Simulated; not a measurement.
**SrZrO3: spectral function in the small cell's zone**

How much of the parent's band structure survives the superstructure in SrZrO3?

Program: an electronic-structure code. Level of theory: DFT, LDA, plane-wave PAW, default files, scalar-relativistic. Results are calculated unless marked as measured.

### 1. The structure

Symmetry: Cmcm, No. 63, orthorhombic system. The conventional cell has a = 8.270 Å, b = 8.273 Å, c = 8.259 Å, α = 90.00°, β = 90.00°, γ = 90.00°. Zr has 6 O at 2.07 to 2.10 Å nearest. Nearest to Sr lie 12 O at 2.76 to 3.34 Å. Sr has 12 O at 2.62 to 3.19 Å nearest. Nearest to O lie 2 Zr at 2.10 Å and 4 Sr at 2.62 to 3.34 Å. O has 2 Zr at 2.07 Å and 4 Sr at 2.81 to 3.04 Å nearest. O has 2 Zr at 2.09 Å and 4 Sr at 2.66 to 3.19 Å nearest. Farther neighbours and most contacts between anions are not listed.

### 2. Effective bands

The supercell folds the bands of 2 small cells together. Projecting each state on the small cell's wave vectors undoes that and gives the initial-state part of what angle-resolved photoemission maps, without matrix elements.

Input file input.yaml:

```yaml
crystal:
  lattice:
    - [4.135, -4.1366, 0.0]
    - [4.135, 4.1366, 0.0]
    - [0.0, 0.0, 8.2586]
  atoms:
    - { symbol: Zr, position: [0.5, 0.0, 0.5] }
    - { symbol: Zr, position: [0.5, 0.0, 0.0] }
    - { symbol: Zr, position: [0.0, 0.5, 0.5] }
    - { symbol: Zr, position: [0.0, 0.5, 0.0] }
    - { symbol: Sr, position: [0.4897, 0.5103, 0.75] }
    - { symbol: Sr, position: [0.5103, 0.4897, 0.25] }
    - { symbol: Sr, position: [0.9929, 0.0071, 0.75] }
    - { symbol: Sr, position: [0.0071, 0.9929, 0.25] }
    - { symbol: O, position: [0.77, 0.23, 0.4595] }
    - { symbol: O, position: [0.23, 0.77, 0.9595] }
    - { symbol: O, position: [0.23, 0.77, 0.5405] }
    - { symbol: O, position: [0.77, 0.23, 0.0405] }
    - { symbol: O, position: [0.2694, 0.2694, 0.5] }
    - { symbol: O, position: [0.7306, 0.7306, 0.0] }
    - { symbol: O, position: [0.7306, 0.7306, 0.5] }
    - { symbol: O, position: [0.2694, 0.2694, 0.0] }
    - { symbol: O, position: [0.4618, 0.9666, 0.25] }
    - { symbol: O, position: [0.5382, 0.0334, 0.75] }
    - { symbol: O, position: [0.9666, 0.4618, 0.75] }
    - { symbol: O, position: [0.0334, 0.5382, 0.25] }
kpoints:
  mp_grid: { grid: [4, 4, 4] }
  band_path:
    path:
      - [[0.0, 0.0, 0.0], [-0.5, 0.5, 0.0], [-0.499807, 0.500193, 0.0]]
      - [[0.499807, 0.499807, 0.0], [0.0, 0.0, 0.0], [0.0, 0.0, 0.5], [0.499807, 0.499807, 0.5]]
      - [[-0.499807, 0.500193, 0.5], [-0.5, 0.5, 0.5], [-0.5, 0.5, 0.0]]
      - [[0.0, 0.0, 0.0], [0.0, 0.5, 0.0], [0.0, 0.5, 0.5]]
    npoints: 5
scf:
  occupations: { method: fermi_dirac, width: 0.02 }
  n_extra_bands: 16
hamiltonian:
  xc: lda
  pseudopotentials: { kind: paw }
output:
  forces: true
  stress: true
  dos:
    projected:
      site_lists:
        Zr1: [0, 1, 2, 3]
        Sr5: [4, 5]
        Sr7: [6, 7]
        O9: [8, 9, 10, 11]
        O13: [12, 13, 14, 15]
        O17: [16, 17, 18, 19]
    de: 0.05
    e_range: [-30, 12]
    nscf_kmesh: { grid: [6, 6, 6] }
  fatbands: true
  eigenstates:
    kpoints:
      - [0.0, 0.0, 0.0]
      - [2.875e-05, 2.875e-05, -0.08327583]
      - [5.75e-05, 5.75e-05, -0.16655167]
      - [8.625e-05, 8.625e-05, -0.2498275]
      - [0.000115, 0.000115, -0.33310333]
      - [0.00014375, 0.00014375, -0.41637917]
      # [... 44 more points ...]
      - [-0.4059185, -0.4059185, -0.187644]
      - [-0.374558, -0.374558, -0.250192]
    e_range: [-9.0, 7.0]
    unfold: { supercell_matrix: [[0, -1, 0], [1, 0, 0], [1, 1, 2]] }
```

Started as:

```bash
$ dft run input.yaml --threads 4 --pin off --max-ram 10240MiB --backend cpu --events-out ev --progress --plain --runs-dir out
```

Numbers of over 12 decimals in the logs are rounded to 6 here.

What it wrote:

```text
scf.n_extra_bands = 16 over 80 filled bands (N_el = 160.0): the run solves 96 bands
Engine: dft, x86_64-unknown-linux-gnu
Pseudopotentials: kind: paw
Pseudopotential: Zr, paw, valence charge 12, recommended cutoff 420 eV (normal), Zr.paw
Pseudopotential: Sr, paw, valence charge 10, recommended cutoff 420 eV (normal), Sr.paw
Pseudopotential: O, paw, valence charge 6, recommended cutoff 420 eV (normal), O.paw
Functional definition: SPW92
  exchange = slater_x
  correlation = pw_c
Crystal: 20 atoms, lattice volume = 282.524 Å³
Basis set: ecut = 420 eV, 5511 PW (Γ)
Bands: 96, of which v1, the nominal top of the filled ones, is band 80 counted from 1 (79 counted from 0)
Symmetry: 8 space group operations
Space group: Cmcm (ITA 63), of the structure as read, at distance tolerance 6.6e-5 Å
k-points: 21 of 64
Non-local potential: Zr, projectors of the file, l = 0: 3, l = 1: 2, l = 2: 2, l = 3: 2
Non-local potential: Sr, projectors of the file, l = 0: 3, l = 1: 2, l = 2: 2
Non-local potential: O, projectors of the file, l = 0: 2, l = 1: 2, l = 2: 1
PAW form: soft (Blöchl's): semilocal exchange-correlation on the pseudo side does not see the compensation charge
PAW frozen core: Zr, regenerated for the run's functional, and the local potential with it (the file was generated under x = pbe(κ = 0.804, μ = 0.219515), c = pbe(β = 0.066725))
PAW frozen core: Sr, regenerated for the run's functional, and the local potential with it (the file was generated under x = pbe(κ = 0.804, μ = 0.219515), c = pbe(β = 0.066725))
PAW frozen core: O, regenerated for the run's functional, and the local potential with it (the file was generated under x = pbe(κ = 0.804, μ = 0.219515), c = pbe(β = 0.066725))
PAW one-centre angular grid: Zr, 590 points (default); XC on 64 Gauss nodes
PAW one-centre angular grid: Sr, 110 points (default); XC on 64 Gauss nodes
PAW one-centre angular grid: O, 110 points (default); XC on 64 Gauss nodes
Initial density: superposition of atomic densities (neutral atoms: chi_scale 0, normalization atom), corrected by the library's trained network
Initial wavefunctions: pseudopotential atomic-orbital guess
Functional: x = slater, c = lda
SCF iter   1: F=—  HF=-36787.952826 eV  |F-HF|=—  |Δ(HF+E_count)|=         —  Δρ=1.72e-2  dr2=7.85e-1  ethr=1.77e-3  ⟨swp⟩=9.5  Hψ=10334  notcnv=0  defer=33
preconditioner: auto → Resta (q_TF=auto, 2.482 Å⁻¹)  ε∞=3.9  [insulator: Δε(μ)=3.180 eV  Ē_g=15.616 eV  σ=0.020 eV  W_gap=1.00  n_scr=66 (ndim 8)  ℏωp=26.5 eV  f_vac=0.001  D(μ)=0.00/eV (n_scr^D=0)  ε∞_Penn≈3.9]
SCF iter   2: F=—  HF=-36787.783045 eV  |F-HF|=—  |Δ(HF+E_count)|=   1.70e-1  Δρ=6.47e-3  dr2=5.76e-2  ethr=4.91e-4  ⟨swp⟩=2.7  Hψ=3535  notcnv=0  defer=209
SCF iter   3: F=—  HF=-36787.768116 eV  |F-HF|=—  |Δ(HF+E_count)|=   1.49e-2  Δρ=2.21e-3  dr2=7.59e-3  ethr=3.60e-5  ⟨swp⟩=2.5  Hψ=3210  notcnv=0  defer=209
SCF iter   4: F=—  HF=-36787.765921 eV  |F-HF|=—  |Δ(HF+E_count)|=   2.20e-3  Δρ=2.60e-4  dr2=1.14e-4  ethr=4.74e-6  ⟨swp⟩=2.0  Hψ=2420  notcnv=0  defer=209
SCF iter   5: F=—  HF=-36787.765910 eV  |F-HF|=—  |Δ(HF+E_count)|=   1.09e-5  Δρ=5.92e-5  dr2=8.39e-6  ethr=7.15e-8  ⟨swp⟩=2.0  Hψ=3475  notcnv=0  defer=209
SCF iter   6: F=—  HF=-36787.765570 eV  |F-HF|=—  |Δ(HF+E_count)|=   3.40e-4  Δρ=6.25e-5  dr2=8.98e-6  ethr=5.24e-9  ⟨swp⟩=2.0  Hψ=3115  notcnv=0  defer=209
SCF iter   7: F=-36787.765568 eV  HF=-36787.765568 eV  |F-HF|=6.97e-9  |Δ(HF+E_count)|=   1.93e-6  Δρ=4.63e-6  dr2=5.93e-8  ethr=6.25e-11  ⟨swp⟩=12.9  Hψ=13059  notcnv=0
SCF 1 converged in 7 iterations: F = -36787.765568 eV  dr2 = 5.93e-8
  greatest PAW one-centre occupation: 0.997 electrons in one spin orbital (limit 2), on the Zr atom at site 3 (counted from 0), in its partial waves of l = 0
NSCF: frozen V_eff on 49 k-points
NSCF: frozen V_eff on 52 k-points
[...]
SCF converged after 7 iterations
Free energy (F): -36787.765568 eV
Harris-Foulkes:  -36787.765568 eV  (|F-HF|=6.97e-9)
Internal energy: -36787.765568 eV  (E = F + TS)
E sigma→0 (E₀):  -36787.765568 eV
Fermi energy:    10.303346 eV
--- Per-component energies (eV) ---
  E_band       = -718.560889
  E_kinetic    = 4416.641115
  E_local      = -9055.356313  (includes V_loc(G=0)·N_el)
  E_nonlocal   = 1738.656712
  E_hartree    = 2832.492730
  E_xc         = -2209.651445
  E_vxc        = -2543.249057  (∫ρ·V_xc dr)
  E_paw        = -23543.775704  (= ΣΔE_a)
  E_vpaw       = -940.277389  (= ΣTr[D̂ρ^β])
  E_aug_tail   = 0.030367  (compensation charges beyond the density's cutoff)
  E_ewald      = -10970.624232
  E_core_change = 3.821203  (= ΣΔE_core)
  E_smearing   = -0.000000  (= −TS)
  E_closure    = 0.000000  (closes the sum)
  Σ components = -36787.765568   (vs F -36787.765568, Δ=0.00e0)
--- Forces (eV/Å), atoms counted from 1 ---
  atom   1  Zr    -0.00000000     0.00000000    -0.00000000
  atom   2  Zr    -0.00000000     0.00000000     0.00000000
  atom   3  Zr     0.00000000     0.00000000     0.00000000
  atom   4  Zr     0.00000000     0.00000000     0.00000000
  atom   5  Sr     0.00000000    -0.02023410     0.00000000
  atom   6  Sr     0.00000000     0.02023410     0.00000000
  atom   7  Sr     0.00000000    -0.05823011     0.00000000
  atom   8  Sr     0.00000000     0.05823011     0.00000000
  atom   9  O      0.00000000    -0.05025709    -0.09394858
  atom  10  O      0.00000000     0.05025709    -0.09394858
  atom  11  O     -0.00000000     0.05025709     0.09394858
  atom  12  O      0.00000000    -0.05025709     0.09394858
  atom  13  O      0.21136756     0.00000000     0.00000000
  atom  14  O     -0.21136756     0.00000000     0.00000000
  atom  15  O     -0.21136756     0.00000000    -0.00000000
  atom  16  O      0.21136756     0.00000000     0.00000000
  atom  17  O     -0.36616275     0.08902890     0.00000000
  atom  18  O      0.36616275    -0.08902890     0.00000000
  atom  19  O     -0.36616275    -0.08902890     0.00000000
  atom  20  O      0.36616275     0.08902890     0.00000000
  max |Σ_I F_I| component: 4.16e-17 eV/Å
--- Stress (GPa, compression-positive) ---
       -7.950138       0.000000       0.000000
        0.000000      -5.984722       0.000000
        0.000000       0.000000      -6.766350
  P = ⅓ Tr σ = -6.9004 GPa (-69.004 kbar)
--- Band table (eV; the first three rows and the last of 21) ---
  k-point 0: bands = [... 76 lower, 8.3563, 8.4699, 8.4754, 8.5668, 12.0141, 12.0435, 12.0732, 12.4006, ... 12 higher]
  k-point 1: bands = [... 76 lower, 8.3102, 8.4265, 8.4799, 8.4958, 12.0853, 12.2789, 12.3344, 12.4700, ... 12 higher]
  k-point 2: bands = [... 76 lower, 8.2515, 8.2515, 8.4972, 8.4972, 12.1932, 12.1932, 13.0888, 13.0888, ... 12 higher]
  k-point 20: bands = [... 76 lower, 8.1298, 8.1298, 8.1714, 8.1714, 13.3201, 13.3201, 13.4518, 13.4518, ... 12 higher]
```

Run time: 51 s. Hardware: 4 threads of Intel Xeon Platinum 8488C (Sapphire Rapids), shared host; peak memory 1.4 GiB.

Reading the cycles: dr2 is the Hartree energy of the density residual (eV), the measure of convergence; HF is the Harris–Foulkes estimate of the energy, which meets the free energy F at convergence.

Numbers from this step:

```
free energy                                    : -36787.7656 eV
Fermi energy                                   : 10.30 eV
symmetry operations                            : 8
pressure                                       : -6.900 GPa
gap on the k-mesh                              : 3.438 eV
zero of energy                                 : valence-band maximum
share of occupied states in no projected shell : 0.0095 of the occupied states in the window
gap on the path                                : 3.435 eV
least direct gap on the path                   : 3.447 eV
valence top on path                            : 0.0037 eV
```

A(k,E), total over k along the path and E. Zero: valence-band maximum.

Values in eV⁻¹, 12 rows by 16 columns, each cell a mean:
```
3.5 3.5 2.9 2.5 2.4 2.4 2.0 1.7 2.7 3.8 3.5 3.8 4.2 4.1 4.0 3.6
1.7 1.5 1.9 1.9 1.8 2.4 3.2 4.4 3.5 1.3 1.7 1.7 1.6 1.9 1.6 1.8
2.2 2.1 1.0 0.9 0.8 0.4 0.2 0.2 0.5 2.2 2.2 2.2 2.0 0.9 0.9 0.8
0.5 0.2 0.1 0.1 0.1 0.1 0.1 0.1 0.1 0.1 0.4 0.4 0.2 0.1 0.1 0.1
0.1 0.1 0.1 0.1 0.1 0.1 0.1 0.1 0.1 0.1 0.1 0.1 0.1 0.1 0.1 0.1
1.7 1.1 0.8 0.8 0.6 0.3 0.3 0.3 0.4 0.7 1.6 1.6 0.8 0.7 0.8 0.6
5.5 5.3 4.2 4.2 4.3 4.6 5.2 4.8 4.8 5.4 5.6 5.6 5.4 4.4 4.1 4.5
2.8 3.7 5.3 6.2 5.9 5.7 4.8 4.3 4.4 3.8 2.9 2.8 3.9 5.3 6.3 5.4
3.5 3.6 3.1 1.8 2.2 3.1 4.3 5.6 5.5 4.7 3.6 3.5 3.8 3.1 1.8 2.8
1.6 1.4 1.8 2.3 2.1 1.5 0.7 0.2 0.3 0.6 1.5 1.5 1.3 1.7 2.3 1.8
0.1 0.1 0.1 0.1 0.1 0.1 0.1 0.1 0.1 0.1 0.1 0.1 0.1 0.1 0.1 0.1
0.0 0.0 0.0 0.0 0.0 0.0 0.0 0.0 0.0 0.0 0.0 0.0 0.0 0.0 0.0 0.0
```
Columns: k along the path (Å⁻¹) from 0 to 3.36; rows upwards: E (eV) from -6.97 to 6.73.

Electronic bands along the path, in eV, zero at the valence-band maximum; v1 is the highest filled band, c1 the lowest empty one:

| point | v4 | v3 | v2 | v1 | c1 | c2 | c3 | c4 |
| --- | --- | --- | --- | --- | --- | --- | --- | --- |
| Γ | -0.22 | -0.11 | -0.10 | -0.01 | 3.44 | 3.47 | 3.50 | 3.83 |
| 0.40 of the way | -0.32 | -0.25 | -0.23 | -0.22 | 3.63 | 4.18 | 4.22 | 4.54 |
| Y | -0.33 | -0.33 | -0.11 | -0.02 | 3.75 | 3.89 | 5.33 | 5.45 |
| 0.33 of the way | -0.33 | -0.33 | -0.11 | -0.02 | 3.75 | 3.89 | 5.33 | 5.45 |
| C0 | -0.33 | -0.33 | -0.11 | -0.02 | 3.75 | 3.89 | 5.33 | 5.45 |
| jump to Σ0 | -0.33 | -0.33 | -0.11 | -0.02 | 3.75 | 3.89 | 5.33 | 5.45 |
| 0.60 of the way | -0.32 | -0.30 | -0.30 | 0.00 | 3.53 | 4.17 | 4.22 | 4.45 |
| Γ | -0.22 | -0.11 | -0.10 | -0.01 | 3.44 | 3.47 | 3.50 | 3.83 |
| 0.40 of the way | -0.25 | -0.10 | -0.10 | -0.08 | 3.50 | 3.65 | 3.67 | 3.83 |
| Z | -0.32 | -0.32 | -0.08 | -0.08 | 3.62 | 3.62 | 4.51 | 4.51 |
| 0.40 of the way | -0.46 | -0.46 | -0.27 | -0.27 | 4.29 | 4.29 | 4.59 | 4.59 |
| A0 | -0.45 | -0.45 | -0.40 | -0.40 | 4.74 | 4.74 | 4.88 | 4.88 |
| jump to E0 | -0.45 | -0.45 | -0.40 | -0.40 | 4.74 | 4.74 | 4.88 | 4.88 |
| 0.67 of the way | -0.45 | -0.45 | -0.40 | -0.40 | 4.74 | 4.74 | 4.88 | 4.88 |
| T | -0.45 | -0.45 | -0.40 | -0.40 | 4.74 | 4.74 | 4.88 | 4.88 |
| 0.60 of the way | -0.42 | -0.39 | -0.13 | -0.08 | 3.95 | 4.09 | 5.33 | 5.37 |
| Y | -0.33 | -0.33 | -0.11 | -0.02 | 3.75 | 3.89 | 5.33 | 5.45 |
| jump to Γ | -0.22 | -0.11 | -0.10 | -0.01 | 3.44 | 3.47 | 3.50 | 3.83 |
| 0.40 of the way | -0.25 | -0.18 | -0.17 | -0.07 | 3.67 | 3.75 | 3.84 | 4.18 |
| S | -0.47 | -0.47 | -0.43 | -0.37 | 4.62 | 4.64 | 4.69 | 4.69 |
| 0.60 of the way | -0.51 | -0.47 | -0.42 | -0.37 | 4.82 | 4.84 | 4.88 | 4.90 |
| R | -0.49 | -0.49 | -0.41 | -0.41 | 5.08 | 5.08 | 5.12 | 5.12 |

Of the projections kept (Zr s, Zr d, Sr s, O s, O p, not projected), the largest for each band there; the rest of the weight can lie on other orbitals:

| point | v4 | v3 | v2 | v1 | c1 | c2 | c3 | c4 |
| --- | --- | --- | --- | --- | --- | --- | --- | --- |
| Γ | O p 0.96 | O p 0.97 | O p 0.96 | O p 0.98 | Zr d 0.91 | Zr d 0.92 | Zr d 0.93 | Zr d 0.99 |
| Y | O p 0.96 | O p 0.96 | O p 0.97 | O p 0.98 | Zr d 0.99 | Zr d 0.99 | Zr d 0.72 | Zr d 0.72 |
| C0 | O p 0.96 | O p 0.96 | O p 0.97 | O p 0.98 | Zr d 0.99 | Zr d 0.99 | Zr d 0.72 | Zr d 0.72 |
| Σ0 | O p 0.96 | O p 0.96 | O p 0.97 | O p 0.98 | Zr d 0.99 | Zr d 0.99 | Zr d 0.72 | Zr d 0.72 |
| Γ | O p 0.96 | O p 0.97 | O p 0.96 | O p 0.98 | Zr d 0.91 | Zr d 0.92 | Zr d 0.93 | Zr d 0.99 |
| Z | O p 0.95 | O p 0.95 | O p 0.98 | O p 0.98 | Zr d 0.95 | Zr d 0.95 | Zr d 0.77 | Zr d 0.77 |

Peaks of A(k,E) at the labelled points: for each region the eleven nearest the zero at most, each over 6 % of that point's highest, and the highest may be left out; weight and spread sum the levels within three half widths or 0.3 eV, so near peaks share levels. Peaks of the spectral function, the first 40 of 62 rows:

| point | weight on | E (eV) | A (1/eV) | weight near the peak | rms spread of levels (eV) |
| --- | --- | --- | --- | --- | --- |
| Γ | total | -3.69 | 5.844 | 2.151 | 0.076 |
| Γ | total | -3.27 | 10.23 | 3.784 | 0.052 |
| Γ | total | -1.65 | 7.883 | 3.073 | 0.066 |
| Γ | total | -0.87 | 8.121 | 2.668 | 0.04 |
| Γ | total | -0.23 | 13.22 | 5.96 | 0.102 |
| Γ | total | 3.47 | 8.591 | 2.813 | 0.024 |
| Γ | total | 4.69 | 3.296 | 0.96 | 0 |
| Γ | total | 5.23 | 3.207 | 0.913 | 0 |
| Γ | total | 5.91 | 3.82 | 1.097 | 0.062 |
| Γ | total | 6.45 | 8.858 | 3.725 | 0.075 |
| X | total | -3.93 | 4.239 | 2.905 | 0.114 |
| X | total | -3.69 | 7.18 | 3.849 | 0.134 |
| X | total | -2.35 | 4.295 | 1.895 | 0.135 |
| X | total | -2.05 | 8.428 | 5.428 | 0.13 |
| X | total | -1.77 | 12.65 | 5.873 | 0.127 |
| X | total | -1.25 | 5.803 | 1.836 | 0.046 |
| X | total | -0.69 | 4.408 | 1.332 | 0.089 |
| X | total | -0.37 | 6.804 | 2.995 | 0.123 |
| X | total | -0.11 | 4.444 | 3.04 | 0.126 |
| X | total | 3.51 | 0.847 | 0.187 | 0.021 |
| X | total | 3.83 | 2.826 | 0.854 | 0 |
| P | total | -3.65 | 6.812 | 3.89 | 0.132 |
| P | total | -3.41 | 6.832 | 3.89 | 0.132 |
| P | total | -2.89 | 1.399 | 0.151 | 0.017 |
| P | total | -2.49 | 6.991 | 2.084 | 0.043 |
| P | total | -1.97 | 9.827 | 3.822 | 0.076 |
| P | total | -1.47 | 5.939 | 4.118 | 0.171 |
| P | total | -1.21 | 7.423 | 3.258 | 0.124 |
| P | total | -0.51 | 9.53 | 3.973 | 0.071 |
| P | total | 4.83 | 5.974 | 1.93 | 0.056 |
| P | total | 5.53 | 4.379 | 1.967 | 0.084 |
| P | total | 5.69 | 4.87 | 2.98 | 0.161 |
| N | total | -3.09 | 7.078 | 2 | 0.009 |
| N | total | -2.43 | 16.24 | 8 | 0.106 |
| N | total | -2.03 | 7.847 | 2 | 0.01 |
| N | total | -0.77 | 7.87 | 5 | 0.126 |
| N | total | -0.55 | 9.893 | 6 | 0.144 |
| N | total | 5.17 | 10.64 | 6 | 0.117 |
| N | total | 6.55 | 4.456 | 2 | 0.071 |
| N | total | 6.63 | 4.45 | 2 | 0.071 |

Edge weights, by row:

| state (among the solved points) | E (eV) | k1 | k2 | k3 | weight |
| --- | --- | --- | --- | --- | --- |
| valence top | -0.009 | 0 | 0 | 0 | 0.955 |
| valence top | -0.009 | 0 | 0 | 0.5 | 0.045 |
| conduction bottom | 3.438 | 0 | 0 | 0 | 0.976 |
| conduction bottom | 3.438 | 0 | 0 | 0.5 | 0.024 |

The DOS has structure finer than the step of the table below, so its rows give means over 2 eV, whole bins alone (the curve runs from -26.7 to 6.11 eV). Peaks (eV: height): total -25.1: 77.2, -14.7: 49.2, -14.3: 39.9, -0.6: 29.9; O 2p -3.6: 16.3, -3.1: 14.4, -1.9: 19.6, -0.6: 28.1; Zr 4d -3.6: 6.12, -2.4: 3.78, 5.1: 8.18, 5.6: 9.18; Sr 4d* -0.8: 0.692; Zr 5s -16.2: 2.63, -3.5: 0.880.

* holds the states left over by the projection beside any projected weight of its own. DOS against E, zero at the valence-band maximum; means over each step; 7 of 11 lines; values in states/eV/cell:

| E (eV) | total | O 2p | Zr 4d | Sr 4d* | Zr 5s | Sr 5s | Zr 5p |
| --- | --- | --- | --- | --- | --- | --- | --- |
| -24 | 4.78 | 0.189 | 0.00516 | 0 | 0.00421 | 0.00459 | 0 |
| -22 | 0 | 0 | 0 | 0 | 0 | 0 | 0 |
| -20 | 0 | 0 | 0 | 0 | 0 | 0 | 0 |
| -18 | 0 | 0 | 0 | 0 | 0 | 0 | 0 |
| -16 | 11.8 | 0.0516 | 0.793 | 0 | 0.497 | 0.181 | 0.298 |
| -14 | 12.2 | 0.0822 | 0.150 | 0 | 0.0430 | 0.0310 | 0.129 |
| -12 | 0 | 0 | 0 | 0 | 0 | 0 | 0 |
| -10 | 0 | 0 | 0 | 0 | 0 | 0 | 0 |
| -8 | 0 | 0 | 0 | 0 | 0 | 0 | 0 |
| -6 | 0 | 0 | 0 | 0 | 0 | 0 | 0 |
| -4 | 7.33 | 5.11 | 1.68 | 0.0434 | 0.237 | 0.158 | 0.0285 |
| -2 | 17.9 | 14.8 | 1.99 | 0.410 | 0.157 | 0.189 | 0.178 |
| 0 | 10.7 | 10.1 | 0.181 | 0.227 | 0.0115 | 0.0318 | 0.0843 |
| 2 | 0 | 0 | 0 | 0 | 0 | 0 | 0 |
| 4 | 3.72 | 0.393 | 3.01 | 0.265 | 0.00799 | 0.0290 | 3.2e-4 |

Simulated valence spectra by photon energy, shown to 13 eV, since a deeper line would dwarf them at some energies; the 100 % can be that line's tail at the edge; this run's widths, added to any smearing of the DOS itself: Gaussian 0.3 eV, Lorentzian 0.1 eV plus 0.03 an eV of depth. Table of intensity by binding energy, zero at the valence-band maximum; values in % of the maximum within 13 eV:

| binding energy (eV) | 21.2 eV | 100 eV | 600 eV | 1486.7 eV | 8047.8 eV |
| --- | --- | --- | --- | --- | --- |
| -1 | 1.24 | 1.19 | 1.72 | 2.05 | 2.12 |
| 0 | 21.5 | 21.9 | 18.8 | 12.7 | 5.07 |
| 1 | 77.4 | 76.2 | 72.5 | 52.7 | 23.3 |
| 2 | 84.1 | 70.3 | 93.5 | 81.4 | 35.7 |
| 3 | 71.9 | 51.2 | 92.3 | 91.2 | 52.5 |
| 4 | 14.2 | 9.36 | 19.7 | 21.0 | 13.9 |
| 5 | 1.48 | 1.16 | 3.01 | 4.31 | 4.85 |
| 6 | 0.641 | 0.593 | 2.20 | 3.81 | 5.06 |
| 7 | 0.368 | 0.423 | 2.20 | 4.21 | 5.96 |
| 8 | 0.242 | 0.370 | 2.55 | 5.12 | 7.44 |
| 9 | 0.171 | 0.381 | 3.22 | 6.66 | 9.79 |
| 10 | 0.128 | 0.455 | 4.45 | 9.31 | 13.7 |
| 11 | 0.0998 | 0.633 | 6.83 | 14.4 | 21.3 |
| 12 | - | 1.08 | 12.4 | 26.4 | 39.0 |

Maxima picked by a test of local sharpness, so broad peaks and shoulders can be missing; peaks within 0.45 eV of a curve's cut are left out. Valence peaks, by row:

| photon energy (eV) | binding energy (eV) | height (% of the maximum within 13 eV) | main shell | its share (%) |
| --- | --- | --- | --- | --- |
| 21.2 | 3.418 | 74.86 | O 2p | 61.49 |
| 21.2 | 2.068 | 84.56 | O 2p | 76.08 |
| 21.2 | 0.6683 | 100 | O 2p | 93.64 |
| 100 | 25.02 | 14.23 | Zr 4p | 72.63 |
| 100 | 15.47 | 41.68 | O 2s | 90.26 |
| 100 | 14.37 | 31.24 | O 2s | 73.13 |
| 100 | 3.118 | 51.93 | O 2p | 96.77 |
| 100 | 1.968 | 70.62 | O 2p | 98.14 |
| 100 | 0.6183 | 100 | O 2p | 99.27 |
| 600 | 25.02 | 471.4 | Zr 4p | 96.93 |
| 600 | 15.37 | 367.4 | O 2s | 57.26 |
| 600 | 14.47 | 448.3 | Sr 4p | 70.38 |
| 600 | 3.418 | 98.66 | Zr 4d | 57.18 |
| 600 | 2.318 | 100 | O 2p | 47.51 |
| 600 | 0.6683 | 90 | O 2p | 82.24 |
| 1487 | 25.02 | 1250 | Zr 4p | 98.37 |
| 1487 | 14.52 | 1009 | Sr 4p | 81.55 |
| 1487 | 3.418 | 100 | Zr 4d | 67.46 |
| 1487 | 2.368 | 92.85 | Zr 4d | 58.03 |
| 1487 | 0.7183 | 62.09 | O 2p | 65.21 |
| 8048 | 25.02 | 2222 | Zr 4p | 98.97 |
| 8048 | 14.52 | 1528 | Sr 4p | 87.15 |
| 8048 | 3.418 | 61.8 | Zr 4d | 34.56 |
| 8048 | 0.8183 | 23.76 | O 2p | 28.99 |

[end of part 1 of 2]

[Logs are printed without paths, hosts, clocks, repeated set-up lines and the standing remarks that a program may print on its own settings, such as how far it seeks lower states.]

[Hosts, paths, dates, database ids (printed as entryN), source tags and the programs' standing remarks are cut or masked in the printed files.]

[Maps of the electrostatic potential energy from the program leave out the sawtooth potential of an applied field or a dipole correction, so their vacuum need not be flat; work functions include it.]
